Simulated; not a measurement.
# Bands by layer and vacuum level of bilayer VCl2O, part 2 of 4

How far below the vacuum do the levels of bilayer VCl2O lie, and where along the normal do they sit?

DFT, PBEsol+U, plane-wave PAW, default files, scalar-relativistic (the session's first sound run).

So far. Step 2 (The crystal that the slab is cut from): This run is spin-polarised, with a net moment of 1.00 μB a cell.

**3. Relaxation**

System of this step: VCl2O. The cell holds 8 atoms: 4 Cl, 2 V and 2 O. Cell: a = 3.740 Å, b = 3.503 Å, c = 24.896 Å, α = 90.0°, β = 90.0°, γ = 90.0°. It derives from VCl2O. How the cell was made: sheets cut from a layered crystal; 2 sheets. Regions: L1, 1 atom (1 Cl); L2, 2 atoms (1 V and 1 O); L3, 1 atom (1 Cl); rest, 4 atoms (2 Cl, 1 V and 1 O). Vacuum lies along c.

Levels and vacuum steps follow bond lengths, so the atoms are relaxed first. A dispersion term is on, which sets the spacing of the sheets.

File input.yaml:

```yaml
crystal:
  lattice:
    - [3.739570108, 0.0, 0.0]
    - [0.0, 3.503060059, 0.0]
    - [0.0, 0.0, 24.8960863687]
  atoms:
    - { symbol: Cl, position: [0.995453, 0.5, 0.698747832] }
    - { symbol: V, position: [0.93799675, 0.0, 0.632278003], spin: 2.0 }
    - { symbol: O, position: [0.486412, 0.0, 0.632278003] }
    - { symbol: Cl, position: [0.995453, 0.5, 0.565808174] }
    - { symbol: Cl, position: [0.495453, 0.0, 0.434191826] }
    - { symbol: V, position: [0.43799675, 0.5, 0.367721997], spin: 2.0 }
    - { symbol: O, position: [0.986412, 0.5, 0.367721997] }
    - { symbol: Cl, position: [0.495453, 0.0, 0.301252168] }
magnetization:
  spin_polarized: true
kpoints:
  mp_grid: { grid: [6, 6, 1] }
scf:
  occupations: { method: fermi_dirac, width: 0.02 }
  n_extra_bands: 8
hamiltonian:
  xc: pbesol
  pseudopotentials: { kind: paw }
  dispersion: d3bj
  hubbard: [{ species: V, l: d, u_eff: 3.25 }]
output:
  forces: true
  write_potential: true
  volumetric_format: []
relax:
  f_tol: 0.03
  max_steps: 45
```

Launch:

```
dft run input.yaml --threads 2 --pin off --max-ram 6144MiB --backend cpu --events-out ev --progress --plain --runs-dir out
```

Numbers of over 12 decimals in the logs are rounded to 6 here.

What it wrote:

```text
[...]
Crystal: 8 atoms, lattice volume = 326.137 Å³
Basis set: ecut = 420 eV, 6385 PW (Γ), exchange–correlation on 50×48×360 points (8 copies of the dense FFT grid, shifted against one another)
Bands: 41, of which v1, the nominal top of the filled ones, is band 33 counted from 1 (32 counted from 0)
Symmetry: 4 space group operations
[...]
k-points: 16 of 36 (time reversal used)
[...]
Starting moments: Σ|m| = 4 μB on 2 of 8 sites
[...]
SCF iter   1: F=—  HF=-11142.463161 eV  |F-HF|=—  |Δ(HF+E_count)|=         —  Δρ=5.29e-2 (↑5.29e-2 ↓3.97e-2)  dr2=2.71e1  dr2_m=9.37e-1  M=2.000 μB ∫|m|=3.096 μB  β_m=0.30  ethr=3.10e-3  ⟨swp⟩=8.9  Hψ=5734  notcnv=0
[...]
SCF iter  22: F=-11138.756844 eV  HF=-11138.756846 eV  |F-HF|=1.74e-6  |Δ(HF+E_count)|=   4.80e-7  Δρ=3.42e-5 (↑3.42e-5 ↓1.05e-5)  dr2=2.63e-6  dr2_m=1.30e-6  M=2.000 μB ∫|m|=3.145 μB  ethr=5.08e-9  ⟨swp⟩=7.7  Hψ=9406  notcnv=0
SCF 1 converged in 22 iterations: F = -11138.756844 eV  dr2 = 2.63e-6
[...]
relax step   1: F+E_penalty+E_count = -11138.75684430 eV  Δ(F+E_penalty+E_count) = +0.000e0 eV  max|allowed force component| = 1.067e0 eV/Å  Δτ_max = 0.0000 Å  (22 SCF iters, dr2 threshold 2.25e-5 eV, accepted)
[...]
Starting moments: Σ|m| = 4 μB on 2 of 8 sites; this step starts from the density that it was given
[...]
iter 1 solved again at ethr=4.08e-4 eV; its pass at ethr=3.10e-3 eV (dr2=2.69e-1 eV) is discarded
[...]
SCF iter   7: F=-11138.852870 eV  HF=-11138.852871 eV  |F-HF|=3.85e-7  |Δ(HF+E_count)|=   2.67e-5  Δρ=4.40e-5 (↑4.40e-5 ↓2.83e-5)  dr2=8.49e-6  dr2_m=2.82e-6  M=2.000 μB ∫|m|=3.075 μB  ethr=4.35e-8  ⟨swp⟩=10.9  Hψ=10648  notcnv=0
SCF 2 converged in 7 iterations: F = -11138.852870 eV  dr2 = 8.49e-6
  Residual-converged pass: ⟨swp⟩=1.0  Hψ=1440  notcnv=0  max |occ|·‖R‖ = 7.0e-9 eV (tolerance 1.0e-8 eV)  dr2=8.49e-6  dr2_m=2.82e-6  dr2_onsite=2.78e-6  max |Δocc| = 0.0e0
relax step   2: F+E_penalty+E_count = -11138.85287017 eV  Δ(F+E_penalty+E_count) = -9.603e-2 eV  max|allowed force component| = 9.133e-1 eV/Å  Δτ_max = 0.1917 Å  (7 SCF iters, dr2 threshold 7.11e-5 eV, accepted)
[...]
SCF iter   8: F=-11138.928539 eV  HF=-11138.928540 eV  |F-HF|=9.55e-7  |Δ(HF+E_count)|=   5.62e-6  Δρ=3.31e-5 (↑3.31e-5 ↓1.46e-5)  dr2=2.33e-6  dr2_m=1.46e-6  M=2.000 μB ∫|m|=2.965 μB  ethr=2.63e-8  ⟨swp⟩=8.0  Hψ=9953  notcnv=0
SCF 3 converged in 8 iterations: F = -11138.928539 eV  dr2 = 2.33e-6
relax step   3: F+E_penalty+E_count = -11138.92853899 eV  Δ(F+E_penalty+E_count) = -7.567e-2 eV  max|allowed force component| = 9.550e-2 eV/Å  Δτ_max = 0.1950 Å  (8 SCF iters, dr2 threshold 5.21e-5 eV, accepted)
[...]
relax step   4: F+E_penalty+E_count = -11138.94839584 eV  Δ(F+E_penalty+E_count) = -1.986e-2 eV  max|allowed force component| = 1.268e-1 eV/Å  Δτ_max = 0.1923 Å  (11 SCF iters, accepted)
[...]
relax step   5: F+E_penalty+E_count = -11138.95003833 eV  Δ(F+E_penalty+E_count) = -1.642e-3 eV  max|allowed force component| = 1.521e-2 eV/Å  Δτ_max = 0.0241 Å  (7 SCF iters, dr2 threshold 1.00e-6 eV, accepted)
[...]
SCF iter   5: F=-11138.950039 eV  HF=-11138.950039 eV  |F-HF|=3.00e-9  |Δ(HF+E_count)|=   2.23e-8  Δρ=6.86e-7 (↑6.86e-7 ↓5.94e-7)  dr2=5.53e-9  dr2_m=2.11e-10  M=2.000 μB ∫|m|=2.961 μB  ethr=8.33e-11  ⟨swp⟩=6.1  Hψ=8112  notcnv=0
SCF 6 converged in 5 iterations: F = -11138.950039 eV  dr2 = 5.53e-9
relax step   6: F+E_penalty+E_count = -11138.95003869 eV  Δ(F+E_penalty+E_count) = -3.604e-7 eV  max|allowed force component| = 1.545e-2 eV/Å  Δτ_max = 0.0000 Å  (5 SCF iters, accepted)
NSCF: frozen V_eff on 16 k-points
the band table was solved once a step of the walk had ended and its energy, with any forces and stress, was formed, with the checks that follow a solve (5407 applications of the Hamiltonian). They found nothing against the state; the energy, forces and stress were not computed again (output.eigenvalues in the input reference)
WARN: The output density's exchange-correlation potential varies sharply where the density is thin. Do not read a vacuum level from v_tot or v_xc, or from such a field of the output density. On a cell that repeats whose density bears no net charge and no dipole along the vacuum's axis use v_es (v_loc + v_h of the components); under efield.dipole_correction with no amplitude use v_es + v_field, which holds any externa [...]
SCF converged after 5 iterations
Magnetization: 2.0000 μB (34.0000 up, 32.0000 down)
Absolute magnetization: 2.9603 μB (∫|ρ↑−ρ↓|, with the PAW one-centre terms)
[...]
Per-site moments (μB) at R_I (Å): [(-0.026465, 0.985059), (0.758415, 0.673775), (-0.132487, 0.673775), (-0.027199, 0.983191), (-0.027199, 0.983191), (0.758415, 0.673775), (-0.132487, 0.673775), (-0.026465, 0.985059)]
Free energy (F): -11138.950039 eV
[...]
Internal energy: -11138.950039 eV  (E = F + TS)
E sigma→0 (E₀):  -11138.950039 eV
Fermi energy:    -1.427233 eV
[...]
--- Forces (eV/Å), atoms counted from 1 ---
  atom   1  Cl     0.00435588     0.00000000     0.00986327
  atom   2  V      0.00857389     0.00000000     0.00095489
  atom   3  O     -0.01545275     0.00000000    -0.01482000
  atom   4  Cl     0.00252189     0.00000000    -0.00133958
  atom   5  Cl     0.00252189     0.00000000     0.00133958
  atom   6  V      0.00857389     0.00000000    -0.00095489
  atom   7  O     -0.01545275     0.00000000     0.01482000
  atom   8  Cl     0.00435588    -0.00000000    -0.00986327
  max |Σ_I F_I| component: 2.19e-6 eV/Å
--- Band table (eV; the first three rows and the last of 32) ---
  k-point 0 ↑: bands = [... 29 lower, -3.2652, -3.0544, -3.0283, -2.5748, -2.5470, -0.3158, -0.2873, -0.0049, ... 4 higher]
  k-point 1 ↑: bands = [... 29 lower, -2.9020, -2.8962, -2.7839, -2.7144, -2.5980, -0.2387, -0.2118, -0.0938, ... 4 higher]
  k-point 2 ↑: bands = [... 29 lower, -3.2384, -2.8680, -2.7504, -2.6527, -2.5643, -0.2208, -0.2053, -0.0349, ... 4 higher]
  k-point 15 ↓: bands = [... 29 lower, -3.5803, -2.7956, -2.7956, 1.8905, 1.8905, 1.9353, 1.9353, 1.9721, ... 4 higher]
Occupation matrices written to <dir>
--- The result so far, ahead of a search for a lower minimum behind the relaxation; the run's own can be another ---
--- Relaxed structure (6 steps of the walk, 6 accepted, 0 SCFs on fresh bases) ---
  F+E_penalty+E_count = -11138.95003869 eV   max|allowed force component| = 1.545e-2 eV/Å
  atoms:
    - { symbol: Cl, position: [0.998487, 0.500000, 0.676433] }
    - { symbol: V, position: [0.927160, -7.952753427446728e-18, 0.612120] }
    - { symbol: O, position: [0.490374, -7.97979984065624e-18, 0.612051] }
    - { symbol: Cl, position: [0.999294, 0.500000, 0.548099] }
    - { symbol: Cl, position: [0.499294, 6.986602382335568e-18, 0.451901] }
    - { symbol: V, position: [0.427160, 0.500000, 0.387880] }
    - { symbol: O, position: [0.990374, 0.500000, 0.387949] }
    - { symbol: Cl, position: [0.498487, 8.803708703701586e-18, 0.323567] }
--- Search for a lower minimum behind the relaxation: the rows below count on from the relaxation's ---
SCF iter   1: F=—  HF=-11142.045917 eV  |F-HF|=—  |Δ(HF+E_count)|=         —  Δρ=5.57e-2 (↑5.57e-2 ↓3.90e-2)  dr2=2.45e1  dr2_m=1.60e0  M=2.000 μB ∫|m|=3.093 μB  β_m=0.30  ethr=3.10e-3  ⟨swp⟩=9.4  Hψ=6027  notcnv=0
[...]
SCF iter  17: F=-11138.950039 eV  HF=-11138.950039 eV  |F-HF|=2.12e-8  |Δ(HF+E_count)|=   3.14e-9  Δρ=1.40e-6 (↑1.40e-6 ↓9.59e-7)  dr2=2.30e-8  dr2_m=1.61e-10  M=2.000 μB ∫|m|=2.961 μB  ethr=1.20e-12  ⟨swp⟩=1.0  Hψ=3942  notcnv=0
SCF 1 converged in 17 iterations: F = -11138.950039 eV  dr2 = 2.30e-8
a single-point calculation of the run's input, under the relaxation's own `scf.mixing.negative_modes` where the relaxation goes by `scf.lower_state_search: light` itself or types `scf.max_iter`, was made at the relaxed geometry, from the atoms, in 17 SCF iterations in all. It converged +0.0 meV from the relaxation's final energy, with moments (-0.03, 0.76, -0.13, -0.03, -0.03, 0.76, -0.13, -0.03 Bohr magnetons, atom by atom), which does not count as lower, and the relaxation's result stands. No further magnetic order was relaxed to its end, and one can end lower (see `relax.adjacent_minimum`).
SCF converged after 5 iterations
Magnetization: 2.0000 μB (34.0000 up, 32.0000 down)
Absolute magnetization: 2.9603 μB (∫|ρ↑−ρ↓|, with the PAW one-centre terms)
[...]
Per-site moments (μB) at R_I (Å): [(-0.026465, 0.985059), (0.758415, 0.673775), (-0.132487, 0.673775), (-0.027199, 0.983191), (-0.027199, 0.983191), (0.758415, 0.673775), (-0.132487, 0.673775), (-0.026465, 0.985059)]
Free energy (F): -11138.950039 eV
[...]
Internal energy: -11138.950039 eV  (E = F + TS)
E sigma→0 (E₀):  -11138.950039 eV
Fermi energy:    -1.427233 eV
[...]
--- Forces (eV/Å), atoms counted from 1 ---
  atom   1  Cl     0.00435588     0.00000000     0.00986327
  atom   2  V      0.00857389     0.00000000     0.00095489
  atom   3  O     -0.01545275     0.00000000    -0.01482000
  atom   4  Cl     0.00252189     0.00000000    -0.00133958
  atom   5  Cl     0.00252189     0.00000000     0.00133958
  atom   6  V      0.00857389     0.00000000    -0.00095489
  atom   7  O     -0.01545275     0.00000000     0.01482000
  atom   8  Cl     0.00435588    -0.00000000    -0.00986327
  max |Σ_I F_I| component: 2.19e-6 eV/Å
--- Band table (eV; the first three rows and the last of 32) ---
  k-point 0 ↑: bands = [... 29 lower, -3.2652, -3.0544, -3.0283, -2.5748, -2.5470, -0.3158, -0.2873, -0.0049, ... 4 higher]
  k-point 1 ↑: bands = [... 29 lower, -2.9020, -2.8962, -2.7839, -2.7144, -2.5980, -0.2387, -0.2118, -0.0938, ... 4 higher]
  k-point 2 ↑: bands = [... 29 lower, -3.2384, -2.8680, -2.7504, -2.6527, -2.5643, -0.2208, -0.2053, -0.0349, ... 4 higher]
  k-point 15 ↓: bands = [... 29 lower, -3.5803, -2.7956, -2.7956, 1.8905, 1.8905, 1.9353, 1.9353, 1.9721, ... 4 higher]
--- Relaxed structure (6 steps of the walk, 6 accepted, 0 SCFs on fresh bases) ---
  F+E_penalty+E_count = -11138.95003869 eV   max|allowed force component| = 1.545e-2 eV/Å
  atoms:
    - { symbol: Cl, position: [0.998487, 0.500000, 0.676433] }
    - { symbol: V, position: [0.927160, -7.952753427446728e-18, 0.612120] }
    - { symbol: O, position: [0.490374, -7.97979984065624e-18, 0.612051] }
    - { symbol: Cl, position: [0.999294, 0.500000, 0.548099] }
    - { symbol: Cl, position: [0.499294, 6.986602382335568e-18, 0.451901] }
    - { symbol: V, position: [0.427160, 0.500000, 0.387880] }
    - { symbol: O, position: [0.990374, 0.500000, 0.387949] }
    - { symbol: Cl, position: [0.498487, 8.803708703701586e-18, 0.323567] }
```

Run time: 3 min. Hardware: 2 threads of Arm Neoverse V2, shared host; peak memory 0.89 GiB.

Relaxation path:

| step | energy less that of the first step (eV) | largest force component (eV/Å) |
| --- | --- | --- |
| 1 | 0.0000 | 1.0666 |
| 2 | -0.0960 | 0.9133 |
| 3 | -0.1717 | 0.0955 |
| 4 | -0.1916 | 0.1268 |
| 5 | -0.1932 | 0.0152 |
| 6 | -0.1932 | 0.0155 |
| 6 | -0.1932 | 0.0155 |

Forces are held to the 4 operations that the run works with; a distortion that breaks them can't arise in this run.

The atoms that moved most (Å):

| atom | dx | dy | dz | length |
| --- | --- | --- | --- | --- |
| Cl1 | 0.011 | 0.000 | -0.556 | 0.556 |
| Cl8 | 0.011 | 0.000 | 0.556 | 0.556 |
| O7 | 0.015 | 0.000 | 0.504 | 0.504 |
| O3 | 0.015 | 0.000 | -0.504 | 0.504 |
| V2 | -0.041 | 0.000 | -0.502 | 0.503 |
| V6 | -0.041 | 0.000 | 0.502 | 0.503 |
| Cl4 | 0.014 | 0.000 | -0.441 | 0.441 |
| Cl5 | 0.014 | 0.000 | 0.441 | 0.441 |

A gap read on the k-mesh alone can miss the band edges.

Numbers from this step:

```
free energy                                                         : -11138.9500 eV
Fermi energy                                                        : -1.427 eV
magnetization                                                       : 2.000 μB
absolute magnetization                                              : 2.960 μB
site moments                                                        : -0.02646, 0.7584, -0.1325, -0.02720, -0.02720, 0.7584, -0.1325, -0.02646 μB
gap on the k-mesh                                                   : 2.184 eV
ionisation potential, upper face                                    : 7.742 eV
upper vacuum level less the lowest empty level (Kohn–Sham affinity) : 5.558 eV
ionisation potential, lower face                                    : 7.742 eV
```

Moves this large partly reflect the lattice, which isn't this functional's own: the parent crystal stands at -4.0 GPa.

**4. Layer-resolved bands, DOS and potential**

This is the main run. States are solved along the surface zone's path and weighed by where they lie along the normal, since photoemission sees the top layers.

File input.yaml:

```yaml
crystal:
  lattice:
    - [3.739570108, 0.0, 0.0]
    - [0.0, 3.503060059, 0.0]
    - [0.0, 0.0, 24.8960863687]
  atoms:
    - { symbol: Cl, position: [0.998487083, 0.5, 0.676432573] }
    - { symbol: V, position: [0.9271601383, 0.0, 0.6121197085], spin: 2.0 }
    - { symbol: O, position: [0.4903737083, 0.0, 0.6120511525] }
    - { symbol: Cl, position: [0.9992938204, 0.5, 0.5480988373] }
    - { symbol: Cl, position: [0.4992938204, 0.0, 0.4519011627] }
    - { symbol: V, position: [0.4271601383, 0.5, 0.3878802915], spin: 2.0 }
    - { symbol: O, position: [0.9903737083, 0.5, 0.3879488475] }
    - { symbol: Cl, position: [0.498487083, 0.0, 0.323567427] }
magnetization:
  spin_polarized: true
kpoints:
  mp_grid: { grid: [8, 8, 1] }
scf:
  occupations: { method: fermi_dirac, width: 0.02 }
  n_extra_bands: 10
hamiltonian:
  xc: pbesol
  pseudopotentials: { kind: paw }
  hubbard: [{ species: V, l: d, u_eff: 3.25 }]
output:
  forces: true
  write_potential: true
  volumetric_format: []
  efg: { contact_densities: true }
  dos:
    projected: true
    de: 0.05
    e_range: [-30, 12]
    method: { smearing: { sigma: 0.12, scheme: gaussian } }
  eigenstates:
    kpoints:
      - [0.5, 0.0, 0.0]
      - [0.45833333, 0.0, 0.0]
      - [0.41666667, 0.0, 0.0]
      - [0.375, 0.0, 0.0]
      - [0.33333333, 0.0, 0.0]
      - [0.29166667, 0.0, 0.0]
      # [... 40 more points ...]
      - [0.5, 0.08333333, 0.0]
      - [0.5, 0.04166667, 0.0]
    e_range: [-8.0, 6.0]
    unfold:
      supercell_matrix: [[1, 0, 0], [0, 1, 0], [0, 0, 1]]
      layers:
        axis: 3
        edges: [0.162899, 0.419925, 0.420025, 0.580009, 0.580109, 0.8371]
```

What it wrote:

```text
[...]
Crystal: 8 atoms, lattice volume = 326.137 Å³
Basis set: ecut = 420 eV, 6385 PW (Γ), exchange–correlation on 50×48×360 points (8 copies of the dense FFT grid, shifted against one another)
Bands: 43, of which v1, the nominal top of the filled ones, is band 33 counted from 1 (32 counted from 0)
Symmetry: 4 space group operations
[...]
k-points: 25 of 64 (time reversal used)
[...]
Starting moments: Σ|m| = 4 μB on 2 of 8 sites
[...]
SCF iter   1: F=—  HF=-11140.882228 eV  |F-HF|=—  |Δ(HF+E_count)|=         —  Δρ=5.57e-2 (↑5.57e-2 ↓3.90e-2)  dr2=2.45e1  dr2_m=1.61e0  M=2.000 μB ∫|m|=3.093 μB  β_m=0.30  ethr=3.10e-3  ⟨swp⟩=10.1  Hψ=10090  notcnv=0
[...]
SCF iter  18: F=-11137.792091 eV  HF=-11137.792091 eV  |F-HF|=7.46e-10  |Δ(HF+E_count)|=   3.94e-8  Δρ=2.53e-7 (↑2.53e-7 ↓1.68e-7)  dr2=8.30e-10  dr2_m=2.57e-11  M=2.000 μB ∫|m|=2.961 μB  ethr=1.31e-11  ⟨swp⟩=6.5  Hψ=12830  notcnv=0
SCF 1 converged in 18 iterations: F = -11137.792091 eV  dr2 = 8.30e-10
[...]
SCF converged after 18 iterations
an eigenvalue changed by more than its tolerance at an iteration that met the thresholds in force, so the SCF went on 2 times, its first undamped step at iteration 16: the last check found none over its tolerance
Magnetization: 2.0000 μB (34.0000 up, 32.0000 down)
Absolute magnetization: 2.9604 μB (∫|ρ↑−ρ↓|, with the PAW one-centre terms)
[...]
Per-site moments (μB) at R_I (Å): [(-0.026449, 0.985059), (0.758453, 0.673775), (-0.132553, 0.673775), (-0.027183, 0.983191), (-0.027183, 0.983191), (0.758453, 0.673775), (-0.132553, 0.673775), (-0.026449, 0.985059)]
Free energy (F): -11137.792091 eV
[...]
Internal energy: -11137.792091 eV  (E = F + TS)
E sigma→0 (E₀):  -11137.792091 eV
Fermi energy:    -1.417581 eV
[...]
--- Forces (eV/Å), atoms counted from 1 ---
  atom   1  Cl     0.00604114     0.00000000     0.05299001
  atom   2  V      0.00792966     0.00000000     0.05729827
  atom   3  O     -0.01843379     0.00000000    -0.00389969
  atom   4  Cl     0.00447714     0.00000000     0.01503025
  atom   5  Cl     0.00447714    -0.00000000    -0.01503025
  atom   6  V      0.00792966     0.00000000    -0.05729827
  atom   7  O     -0.01843379     0.00000000     0.00389969
  atom   8  Cl     0.00604114    -0.00000000    -0.05299001
  max |Σ_I F_I| component: 2.83e-5 eV/Å
--- PAW observables at the nuclei: V_zz in 10²¹ V/m², potentials from the cell's mean, atoms counted from 1 ---
  atom   1  Cl V_zz =   -12.396194   η = 0.4598   by run symmetry: allowed
            electrostatic potential = -1767.942707 V   contact ρ = 24018.335146 e/Å³   contact ρ_s (e/Å³): all electrons -0.059835, valence -0.073750
  atom   2  V  V_zz =    -3.469412   η = 0.3553   by run symmetry: allowed
[...]
atom   3  O  V_zz =    -0.717817   η = 0.1751   by run symmetry: allowed
[...]
atom   4  Cl V_zz =   -12.280830   η = 0.4566   by run symmetry: allowed
[...]
atom   5  Cl V_zz =   -12.280830   η = 0.4566   by run symmetry: allowed
[...]
atom   6  V  V_zz =    -3.469412   η = 0.3553   by run symmetry: allowed
[...]
atom   7  O  V_zz =    -0.717817   η = 0.1751   by run symmetry: allowed
[...]
atom   8  Cl V_zz =   -12.396194   η = 0.4598   by run symmetry: allowed
[...]
--- Band table (eV; the first three rows and the last of 50) ---
  k-point 0 ↑: bands = [... 29 lower, -3.2653, -3.0545, -3.0284, -2.5749, -2.5471, -0.3157, -0.2872, -0.0047, ... 6 higher]
  k-point 1 ↑: bands = [... 29 lower, -2.9472, -2.9103, -2.8141, -2.6996, -2.6146, -0.2655, -0.2508, -0.0643, ... 6 higher]
  k-point 2 ↑: bands = [... 29 lower, -3.0422, -2.9417, -2.7821, -2.6269, -2.5271, -0.1582, -0.1360, -0.1286, ... 6 higher]
  k-point 24 ↓: bands = [... 29 lower, -3.5804, -2.7957, -2.7957, 1.8906, 1.8906, 1.9354, 1.9354, 1.9722, ... 6 higher]
Occupation matrices written to <dir>
```

Elapsed: 2.2 min, on 2 threads; peak memory 1.3 GiB; 4.4 min of CPU time.

This step gave:

```
free energy                                    : -11137.7921 eV
Fermi energy                                   : -1.418 eV
magnetization                                  : 2 μB
site moments                                   : -0.02645, 0.7585, -0.1326, -0.02718, -0.02718, 0.7585, -0.1326, -0.02645 μB
gap on the k-mesh                              : 2.173 eV
zero of energy                                 : valence-band maximum
share of occupied states in no projected shell : 0.0049 of the occupied states in the window
ionisation potential, upper face               : 7.731 eV
ionisation potential, lower face               : 7.731 eV
```

(Part 2 of 4 ends here.)

[Logs are printed without paths, hosts, clocks, repeated set-up lines and the standing remarks that a program may print on its own settings, such as how far it seeks lower states.]

[Hosts, paths, dates, database ids (printed as entryN), source tags and the programs' standing remarks are cut or masked in the printed files.]

[Maps of the electrostatic potential energy from the program leave out the sawtooth potential of an applied field or a dipole correction, so their vacuum need not be flat; work functions include it.]
